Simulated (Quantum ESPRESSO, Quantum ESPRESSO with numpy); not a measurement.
## Strain and the band edges of InP

Aim: how do the band edges of InP move and split under small strains?

Main program and level: Quantum ESPRESSO 7.5; DFT LDA, scalar-relativistic, plane waves, GBRV ultrasoft pseudopotentials.

This is a report of a sequence of runs, with most program output left out.

The database entry behind the starting cell differs from later determinations by our own check (0.1 to 0.3 % short, probably kX units), so it need not match the best structure at ambient conditions.

### Step 1. Set-up

Symmetry: F-43m, No. 216, cubic system. The conventional cell has a = 5.861 Å, b = 5.861 Å, c = 5.861 Å, α = 90.00°, β = 90.00°, γ = 90.00°. Nearest to In lie 4 P at 2.54 Å. Nearest to P lie 4 In at 2.54 Å. Farther neighbours are not listed.

### Step 2. Ground state

The self-consistent density of the unstrained cell, on which its band runs build.

scf.in reads:

```
&control
   calculation = 'scf'
   prefix = 'x'
   outdir = './tmp'
   pseudo_dir = './pseudo'
   tprnfor = .true.
   tstress = .true.
/
&system
   ibrav = 0
   nat = 2
   ntyp = 2
   ecutwfc = 40.0
   ecutrho = 240.0
   occupations = 'fixed'
   nbnd = 11
/
&electrons
   conv_thr = 1.0d-12
   mixing_beta = 0.7
   electron_maxstep = 100
/
ATOMIC_SPECIES
 In    114.8180  In.upf
 P      30.9738  P.upf
CELL_PARAMETERS angstrom
     0.000000000    2.930500000    2.930500000
     2.930500000    0.000000000    2.930500000
     2.930500000    2.930500000    0.000000000
ATOMIC_POSITIONS crystal
 In     0.000000000   0.000000000   0.000000000
 P      0.250000000   0.250000000   0.250000000
K_POINTS automatic
 10 10 10 0 0 0
```

Started as:

```bash
OMP_NUM_THREADS=1 mpirun -n 4 pw.x -nk 4 -in scf.in > scf.out
```

The job ended after 5.1 s (4 MPI ranks of Arm Neoverse V2, shared host; peak memory 0.08 GiB).

This step gave:

- free energy: -2023.2133 eV
- energy per atom: -1011.6066 eV
- volume per atom: 25.17 Å³
- pressure: -1.86 GPa
- gap on the ground-state mesh: 0.4574 eV

At this level the gap is 0.46 eV on the k-mesh of the self-consistent run, which can miss the band edges.

### Step 3. Curvature at the band edges

Central differences along 13 directions give the curvature at each extremum. Two step lengths are used, which the caption names.

bands.in reads:

```
&control
  verbosity = 'high'
   calculation = 'bands'
   prefix = 'x'
   outdir = './tmp'
   pseudo_dir = './pseudo'
/
&system
  nbnd = 17
   ibrav = 0
   nat = 2
   ntyp = 2
   ecutwfc = 40.0
   ecutrho = 240.0
   occupations = 'fixed'
/
&electrons
  diago_full_acc = .true.
  diago_thr_init = 1.0d-9
   conv_thr = 1.0d-12
   mixing_beta = 0.7
   electron_maxstep = 100
/
ATOMIC_SPECIES
 In    114.8180  In.upf
 P      30.9738  P.upf
CELL_PARAMETERS angstrom
     0.000000000    2.930500000    2.930500000
     2.930500000    0.000000000    2.930500000
     2.930500000    2.930500000    0.000000000
ATOMIC_POSITIONS crystal
 In     0.000000000   0.000000000   0.000000000
 P      0.250000000   0.250000000   0.250000000
K_POINTS crystal
 159
   0.000000000  0.000000000  0.000000000 1
   0.000000000  0.003731228  0.003731228 1
   0.003731228  0.000000000  0.003731228 1
   0.003731228  0.003731228  0.000000000 1
   0.002638377  0.002638377  0.005276754 1
  -0.002638377  0.002638377  0.000000000 1
   0.002638377  0.005276754  0.002638377 1
  -0.002638377  0.000000000  0.002638377 1
      [... 151 more points cut here ...]
```

Started as:

```bash
OMP_NUM_THREADS=1 mpirun -n 4 pw.x -nk 4 -in bands.in > bands.out
```

It took 13 s on 4 MPI ranks; peak memory 0.08 GiB; 53 s of CPU time.

This step gave:

* gap: 0.4573 eV
* least direct gap at the extrema: 0.4573 eV

Principal masses from central differences at 0.008 and 0.03 1/Å; none where several bands meet, where no mass tensor could be fitted or where the gap at the point is too small for a parabola; 0.04 and 0.08 1/Å away from Γ, extrapolated to zero step, since the plane-wave count jumps with k. Band extrema:

| band | point | k1 | k2 | k3 | valleys in the zone | degeneracy | E - E_VBM (eV) | direct gap there (eV) | m1 (m_e) | m2 (m_e) | m3 (m_e) | DOS mass of one valley (m_e) | conductivity mass (m_e) | non-parabolicity (1/eV) |
| --- | --- | --- | --- | --- | --- | --- | --- | --- | --- | --- | --- | --- | --- | --- |
| conduction | Γ | 0 | 0 | 0 | 1 | 1 | 0.4573 | 0.4573 | 0.0371 | 0.0371 | 0.0371 | 0.0371 | 0.0371 | 2.2 |
| conduction | L | 0 | 0 | 0.5 | 4 | 1 | 1.293 | 2.292 | 0.132 | 0.132 | 2.16 | 0.336 | 0.193 | - |
| valence | Γ | 0 | 0 | 0 | 1 | 3 | 0 | 0.4573 | - | - | - | - | - | - |

The refined gap is 0.457 eV, within a few meV of the value on the ground-state mesh. The valence top is threefold here, which spin–orbit coupling would split.

### Step 4. Ground state of the strained cell: uniform, +1 %

Uniform scaling of the cell gives the volume potentials and the stiffness against it.

The cell differs from the one that the last finished run ended in (a 4.144 → 4.186 Å, b 4.144 → 4.186 Å, c 4.144 → 4.186 Å).

Changes to scf.in since step 2:

```diff
@@ -18,3 +18,3 @@
 &electrons
-   conv_thr = 1.0d-12
+   conv_thr = 1.0d-10
    mixing_beta = 0.7
@@ -26,5 +26,5 @@
 CELL_PARAMETERS angstrom
-     0.000000000    2.930500000    2.930500000
-     2.930500000    0.000000000    2.930500000
-     2.930500000    2.930500000    0.000000000
+     0.000000000    2.959805000    2.959805000
+     2.959805000    0.000000000    2.959805000
+     2.959805000    2.959805000    0.000000000
 ATOMIC_POSITIONS crystal
@@ -33,2 +33,2 @@
 K_POINTS automatic
- 10 10 10 0 0 0
+ 8 8 8 0 0 0
```

Started as:

```bash
OMP_NUM_THREADS=1 mpirun -n 4 pw.x -nk 4 -in scf.in > scf.out
```

It took 3.6 s on 4 MPI ranks; peak memory 0.25 GiB; 14 s of CPU time.

The run ends at a pressure of -3.67 GPa.

### Step 5. Strained cell: uniform, +1 %

The levels at the band extrema in this cell.

bands.in reads:

```
&control
  verbosity = 'high'
   calculation = 'bands'
   prefix = 'x'
   outdir = './tmp'
   pseudo_dir = './pseudo'
/
&system
  nbnd = 17
   ibrav = 0
   nat = 2
   ntyp = 2
   ecutwfc = 40.0
   ecutrho = 240.0
   occupations = 'fixed'
/
&electrons
  diago_full_acc = .true.
  diago_thr_init = 1.0d-9
   conv_thr = 1.0d-10
   mixing_beta = 0.7
   electron_maxstep = 100
/
ATOMIC_SPECIES
 In    114.8180  In.upf
 P      30.9738  P.upf
CELL_PARAMETERS angstrom
     0.000000000    2.959805000    2.959805000
     2.959805000    0.000000000    2.959805000
     2.959805000    2.959805000    0.000000000
ATOMIC_POSITIONS crystal
 In     0.000000000   0.000000000   0.000000000
 P      0.250000000   0.250000000   0.250000000
K_POINTS crystal
 2
   0.000000000  0.000000000  0.000000000 1
   0.000000000  0.000000000  0.000000000 1
```

Started as:

```bash
OMP_NUM_THREADS=1 mpirun -n 4 pw.x -nk 4 -in bands.in > bands.out
```

Run time: 1.2 s. Hardware: 4 MPI ranks; peak memory 0.25 GiB.

From the highest filled level of the list; bands 1 to 9 are filled. Levels at the listed points:

| k1 | k2 | k3 | band 7 (eV) | band 8 (eV) | band 9 (eV) | band 10 (eV) | band 11 (eV) | band 12 (eV) |
| --- | --- | --- | --- | --- | --- | --- | --- | --- |
| 0 | 0 | 0 | 0 | 0 | 0 | 0.2967 | 3.941 | 3.941 |
| 0 | 0 | 0 | 0 | 0 | 0 | 0.2967 | 3.941 | 3.941 |

### Step 6. Ground state of the strained cell: uniform, -1 %

The same strain reversed: the difference of the two runs gives the linear term.

The cell differs from the one that the last finished run ended in (a 4.186 → 4.103 Å, b 4.186 → 4.103 Å, c 4.186 → 4.103 Å).

Changes to scf.in since step 4:

```diff
@@ -26,5 +26,5 @@
 CELL_PARAMETERS angstrom
-     0.000000000    2.959805000    2.959805000
-     2.959805000    0.000000000    2.959805000
-     2.959805000    2.959805000    0.000000000
+     0.000000000    2.901195000    2.901195000
+     2.901195000    0.000000000    2.901195000
+     2.901195000    2.901195000    0.000000000
 ATOMIC_POSITIONS crystal
```

Started as:

```bash
OMP_NUM_THREADS=1 mpirun -n 4 pw.x -nk 4 -in scf.in > scf.out
```

Wall time 3.5 s (4 MPI ranks); peak memory 0.25 GiB.

The run ends at a pressure of 0.23 GPa.

### Step 7. Strained cell: uniform, -1 %

Changes to bands.in since step 5:

```diff
@@ -27,5 +27,5 @@
 CELL_PARAMETERS angstrom
-     0.000000000    2.959805000    2.959805000
-     2.959805000    0.000000000    2.959805000
-     2.959805000    2.959805000    0.000000000
+     0.000000000    2.901195000    2.901195000
+     2.901195000    0.000000000    2.901195000
+     2.901195000    2.901195000    0.000000000
 ATOMIC_POSITIONS crystal
```

Started as:

```bash
OMP_NUM_THREADS=1 mpirun -n 4 pw.x -nk 4 -in bands.in > bands.out
```

It took 1.1 s on 4 MPI ranks; peak memory 0.25 GiB.

From the highest filled level of the list; bands 1 to 9 are filled. Levels at the listed points:

| k1 | k2 | k3 | band 7 (eV) | band 8 (eV) | band 9 (eV) | band 10 (eV) | band 11 (eV) | band 12 (eV) |
| --- | --- | --- | --- | --- | --- | --- | --- | --- |
| 0 | 0 | 0 | 0 | 0 | 0 | 0.6174 | 3.937 | 3.937 |
| 0 | 0 | 0 | 0 | 0 | 0 | 0.6174 | 3.937 | 3.937 |

### Step 8. Ground state of the strained cell: along z, +1 %

A stretch along z lowers the symmetry: it can split degenerate edges and shift valleys on the z axis against those on x and y.

The cell differs from the one that the last finished run ended in (a 4.103 → 4.165 Å, b 4.103 → 4.165 Å, c 4.103 → 4.144 Å, γ 60.0 → 59.7°).

Changes to scf.in since step 6:

```diff
@@ -26,5 +26,5 @@
 CELL_PARAMETERS angstrom
-     0.000000000    2.901195000    2.901195000
-     2.901195000    0.000000000    2.901195000
-     2.901195000    2.901195000    0.000000000
+     0.000000000    2.930500000    2.959805000
+     2.930500000    0.000000000    2.959805000
+     2.930500000    2.930500000    0.000000000
 ATOMIC_POSITIONS crystal
```

Started as:

```bash
OMP_NUM_THREADS=1 mpirun -n 4 pw.x -nk 4 -in scf.in > scf.out
```

Elapsed: 5.2 s, on 4 MPI ranks; peak memory 0.25 GiB.

The run ends at a pressure of -2.50 GPa.

### Step 9. Strained cell: along z, +1 %

Changes to bands.in since step 7:

```diff
@@ -27,5 +27,5 @@
 CELL_PARAMETERS angstrom
-     0.000000000    2.901195000    2.901195000
-     2.901195000    0.000000000    2.901195000
-     2.901195000    2.901195000    0.000000000
+     0.000000000    2.930500000    2.959805000
+     2.930500000    0.000000000    2.959805000
+     2.930500000    2.930500000    0.000000000
 ATOMIC_POSITIONS crystal
```

Started as:

```bash
OMP_NUM_THREADS=1 mpirun -n 4 pw.x -nk 4 -in bands.in > bands.out
```

Run time: 1.2 s. Hardware: 4 MPI ranks; peak memory 0.25 GiB; 4.3 s of CPU time.

From the highest filled level of the list; bands 1 to 9 are filled. Levels at the listed points:

| k1 | k2 | k3 | band 7 (eV) | band 8 (eV) | band 9 (eV) | band 10 (eV) | band 11 (eV) | band 12 (eV) |
| --- | --- | --- | --- | --- | --- | --- | --- | --- |
| 0 | 0 | 0 | -0.0484 | 0 | 0 | 0.3868 | 3.921 | 3.921 |
| 0 | 0 | 0 | -0.0484 | 0 | 0 | 0.3868 | 3.921 | 3.921 |

### Step 10. Ground state of the strained cell: along z, -1 %

The cell differs from the one that the last finished run ended in (a 4.165 → 4.124 Å, b 4.165 → 4.124 Å, α 60.2 → 59.8°, β 60.2 → 59.8°, γ 59.7 → 60.3°).

Changes to scf.in since step 8:

```diff
@@ -26,4 +26,4 @@
 CELL_PARAMETERS angstrom
-     0.000000000    2.930500000    2.959805000
-     2.930500000    0.000000000    2.959805000
+     0.000000000    2.930500000    2.901195000
+     2.930500000    0.000000000    2.901195000
      2.930500000    2.930500000    0.000000000
```

Started as:

```bash
OMP_NUM_THREADS=1 mpirun -n 4 pw.x -nk 4 -in scf.in > scf.out
```

Run time: 5.1 s. Hardware: 4 MPI ranks; peak memory 0.25 GiB; 20 s of CPU time.

The run ends at a pressure of -1.20 GPa.

### Step 11. Strained cell: along z, -1 %

Changes to bands.in since step 9:

```diff
@@ -27,4 +27,4 @@
 CELL_PARAMETERS angstrom
-     0.000000000    2.930500000    2.959805000
-     2.930500000    0.000000000    2.959805000
+     0.000000000    2.930500000    2.901195000
+     2.930500000    0.000000000    2.901195000
      2.930500000    2.930500000    0.000000000
```

Started as:

```bash
OMP_NUM_THREADS=1 mpirun -n 4 pw.x -nk 4 -in bands.in > bands.out
```

It took 1.1 s on 4 MPI ranks; peak memory 0.25 GiB; 4.3 s of CPU time.

From the highest filled level of the list; bands 1 to 9 are filled. Levels at the listed points:

| k1 | k2 | k3 | band 7 (eV) | band 8 (eV) | band 9 (eV) | band 10 (eV) | band 11 (eV) | band 12 (eV) |
| --- | --- | --- | --- | --- | --- | --- | --- | --- |
| 0 | 0 | 0 | -0.0481 | -0.0481 | 0 | 0.4779 | 3.898 | 3.914 |
| 0 | 0 | 0 | -0.0481 | -0.0481 | 0 | 0.4779 | 3.898 | 3.914 |

### Step 12. Ground state of the strained cell: shear along [111], +1 %

A shear along [111] gives the trigonal potential and C44. The ions follow it, since the sublattices can shift against each other.

The cell differs from the one that the last finished run ended in (a 4.124 → 4.186 Å, b 4.124 → 4.186 Å, c 4.144 → 4.186 Å, α 59.8 → 58.7°, β 59.8 → 58.7°, γ 60.3 → 58.7°).

relax.in reads:

```
&control
   calculation = 'relax'
   prefix = 'x'
   outdir = './tmp'
   pseudo_dir = './pseudo'
   tprnfor = .true.
   tstress = .true.
   forc_conv_thr = 1.5d-04
   etot_conv_thr = 1.0d-06
   nstep = 40
/
&system
   ibrav = 0
   nat = 2
   ntyp = 2
   ecutwfc = 40.0
   ecutrho = 240.0
   occupations = 'fixed'
   nbnd = 11
/
&electrons
   conv_thr = 1.0d-10
   mixing_beta = 0.7
   electron_maxstep = 100
/
&ions
/
ATOMIC_SPECIES
 In    114.8180  In.upf
 P      30.9738  P.upf
CELL_PARAMETERS angstrom
     0.058610000    2.959805000    2.959805000
     2.959805000    0.058610000    2.959805000
     2.959805000    2.959805000    0.058610000
ATOMIC_POSITIONS crystal
 In     0.000000000   0.000000000   0.000000000
 P      0.250000000   0.250000000   0.250000000
K_POINTS automatic
 8 8 8 0 0 0
```

Started as:

```bash
OMP_NUM_THREADS=1 mpirun -n 4 pw.x -nk 4 -in relax.in > relax.out
```

Wall time 18 s (4 MPI ranks); peak memory 0.25 GiB.

The relaxation ends 1.9 meV an atom lower, with a largest force of 1.8e-4 eV/Å.

### Step 13. Strained cell: shear along [111], +1 %

Changes to bands.in since step 11:

```diff
@@ -27,8 +27,8 @@
 CELL_PARAMETERS angstrom
-     0.000000000    2.930500000    2.901195000
-     2.930500000    0.000000000    2.901195000
-     2.930500000    2.930500000    0.000000000
+     0.058610000    2.959805000    2.959805000
+     2.959805000    0.058610000    2.959805000
+     2.959805000    2.959805000    0.058610000
 ATOMIC_POSITIONS crystal
- In     0.000000000   0.000000000   0.000000000
- P      0.250000000   0.250000000   0.250000000
+ In     0.001569127   0.001569127   0.001569127
+ P      0.248430873   0.248430873   0.248430873
 K_POINTS crystal
```

Started as:

```bash
OMP_NUM_THREADS=1 mpirun -n 4 pw.x -nk 4 -in bands.in > bands.out
```

Run time: 1.2 s. Hardware: 4 MPI ranks; peak memory 0.25 GiB; 4.5 s of CPU time.

From the highest filled level of the list; bands 1 to 9 are filled. Levels at the listed points:

| k1 | k2 | k3 | band 7 (eV) | band 8 (eV) | band 9 (eV) | band 10 (eV) | band 11 (eV) | band 12 (eV) |
| --- | --- | --- | --- | --- | --- | --- | --- | --- |
| 0 | 0 | 0 | -0.2045 | 0 | 0 | 0.3705 | 3.691 | 3.987 |
| 0 | 0 | 0 | -0.2045 | 0 | 0 | 0.3705 | 3.691 | 3.987 |

### Step 14. Ground state of the strained cell: shear along [111], -1 %

The cell differs from the one that the last finished run ended in (a 4.186 → 4.103 Å, b 4.186 → 4.103 Å, c 4.186 → 4.103 Å, α 58.7 → 61.3°, β 58.7 → 61.3°, γ 58.7 → 61.3°).

Changes to relax.in since step 12:

```diff
@@ -31,5 +31,5 @@
 CELL_PARAMETERS angstrom
-     0.058610000    2.959805000    2.959805000
-     2.959805000    0.058610000    2.959805000
-     2.959805000    2.959805000    0.058610000
+    -0.058610000    2.901195000    2.901195000
+     2.901195000   -0.058610000    2.901195000
+     2.901195000    2.901195000   -0.058610000
 ATOMIC_POSITIONS crystal
```

Started as:

```bash
OMP_NUM_THREADS=1 mpirun -n 4 pw.x -nk 4 -in relax.in > relax.out
```

Elapsed: 18 s, on 4 MPI ranks; peak memory 0.25 GiB; 70 s of CPU time.

The relaxation ends 2.5 meV an atom lower, with a largest force of 8.3e-5 eV/Å.

### Step 15. Strained cell: shear along [111], -1 %

Changes to bands.in since step 13:

```diff
@@ -27,8 +27,8 @@
 CELL_PARAMETERS angstrom
-     0.058610000    2.959805000    2.959805000
-     2.959805000    0.058610000    2.959805000
-     2.959805000    2.959805000    0.058610000
+    -0.058610000    2.901195000    2.901195000
+     2.901195000   -0.058610000    2.901195000
+     2.901195000    2.901195000   -0.058610000
 ATOMIC_POSITIONS crystal
- In     0.001569127   0.001569127   0.001569127
- P      0.248430873   0.248430873   0.248430873
+ In    -0.001732668  -0.001732668  -0.001732668
+ P      0.251732668   0.251732668   0.251732668
 K_POINTS crystal
```

Started as:

```bash
OMP_NUM_THREADS=1 mpirun -n 4 pw.x -nk 4 -in bands.in > bands.out
```

The job ended after 1.2 s (4 MPI ranks; peak memory 0.25 GiB).

From the highest filled level of the list; bands 1 to 9 are filled. Levels at the listed points:

| k1 | k2 | k3 | band 7 (eV) | band 8 (eV) | band 9 (eV) | band 10 (eV) | band 11 (eV) | band 12 (eV) |
| --- | --- | --- | --- | --- | --- | --- | --- | --- |
| 0 | 0 | 0 | -0.1752 | -0.1752 | 0 | 0.3293 | 3.725 | 3.725 |
| 0 | 0 | 0 | -0.1752 | -0.1752 | 0 | 0.3293 | 3.725 | 3.725 |

### Step 16. Deformation potentials

Levels of different cells share no zero. Differences between bands need none; single edges are taken against the potential at the nuclei and a deep semicore band.

This step: DFT LDA, scalar-relativistic, plane waves, GBRV ultrasoft pseudopotentials (Quantum ESPRESSO with numpy post-processing).

Numbers from this step:

| Item | Value |
| --- | --- |
| bulk modulus | 64.9 GPa |
| conduction volume potential | -7.992 eV, from the deepest semicore band |
| valence volume potential | -2.646 eV, from the deepest semicore band |
| C11 | 94.4 GPa |
| C12 | 49.9 GPa |
| C44 | 45 GPa |
| shear deformation potential b | -1.608 eV (Bir-Pikus, valence band at Γ) |
| shear deformation potential d | -3.654 eV (Bir-Pikus, valence band at Γ) |
| effective acoustic potentials | 7.99, 6 eV, electrons and holes, as the scattering model takes them: the volume part, with a shear part where a uniaxial potential or b and d were obtained; below cubic symmetry the r.m.s. over the strain directions that were run, each counted once |
| volume deformation potential of the gap | -5.345 eV, dE_gap/dlnV |
| pressure coefficient of the gap | 82.4 meV/GPa |

Central differences at +-0.01; hydro per unit volume strain; trig: xy = yz = xz; mean over a degenerate set; potential at the nuclei: smooth potential under a Gaussian of 0.2 Å, mean over atoms; neither reference gives absolute potentials. Deformation, by row:

| strain | band | point | kx (Å⁻¹) | ky (Å⁻¹) | kz (Å⁻¹) | dE/d(strain), from the electrostatic potential at the nuclei (eV) | the same from the deepest semicore band (eV) | lowest branch less the mean (eV) | highest branch less the mean (eV) |
| --- | --- | --- | --- | --- | --- | --- | --- | --- | --- |
| hydro | conduction | Γ | 0 | 0 | 0 | -6 | -7.992 | - | - |
| hydro | valence | Γ | 0 | 0 | 0 | -0.654 | -2.646 | 0 | 0 |
| zz | conduction | Γ | 0 | 0 | 0 | -6.001 | -7.991 | - | - |
| zz | valence | Γ | 0 | 0 | 0 | -0.65 | -2.64 | -3.216 | 1.608 |
| trig | conduction | Γ | 0 | 0 | 0 | -0.3 | -0.294 | - | - |
| trig | valence | Γ | 0 | 0 | 0 | 0.071 | 0.078 | -12.66 | 6.328 |

One per cent more volume, by uniform scaling, moves the gap of 0.46 eV by -53 meV.

### Step 17. Results

| Property | Result |
| --- | --- |
| bulk modulus | 64.9 GPa |
| conduction volume potential | -7.992 eV, from the deepest semicore band |
| valence volume potential | -2.646 eV, from the deepest semicore band |
| C11 | 94.4 GPa |
| C12 | 49.9 GPa |
| C44 | 45 GPa |
| shear deformation potential b | -1.608 eV (Bir-Pikus, valence band at Γ) |
| shear deformation potential d | -3.654 eV (Bir-Pikus, valence band at Γ) |
| effective acoustic potentials | 7.99, 6 eV, electrons and holes, as the scattering model takes them: the volume part, with a shear part where a uniaxial potential or b and d were obtained; below cubic symmetry the r.m.s. over the strain directions that were run, each counted once |
| volume deformation potential of the gap | -5.345 eV, dE_gap/dlnV |
| pressure coefficient of the gap | 82.4 meV/GPa |

**Reading.** The gap changes by -5.34 eV per unit of uniform volume strain, and by 82 meV per GPa of hydrostatic pressure. Uniform shrinking of the cell opens the gap. Differences between bands need no reference. Shifts of a single edge depend on the reference, and neither one used here is absolute. Spin–orbit coupling is left out, which can shift and split bands of the heavier elements.

[Launcher and loader lines and one remark on files are left out of these logs.]

[Logs are printed without paths, hosts, clocks, repeated set-up lines and the standing remarks that a program may print on its own settings, such as how far it seeks lower states.]

[Hosts, paths, dates, database ids (printed as entryN), source tags and the programs' standing remarks are cut or masked in the printed files.]
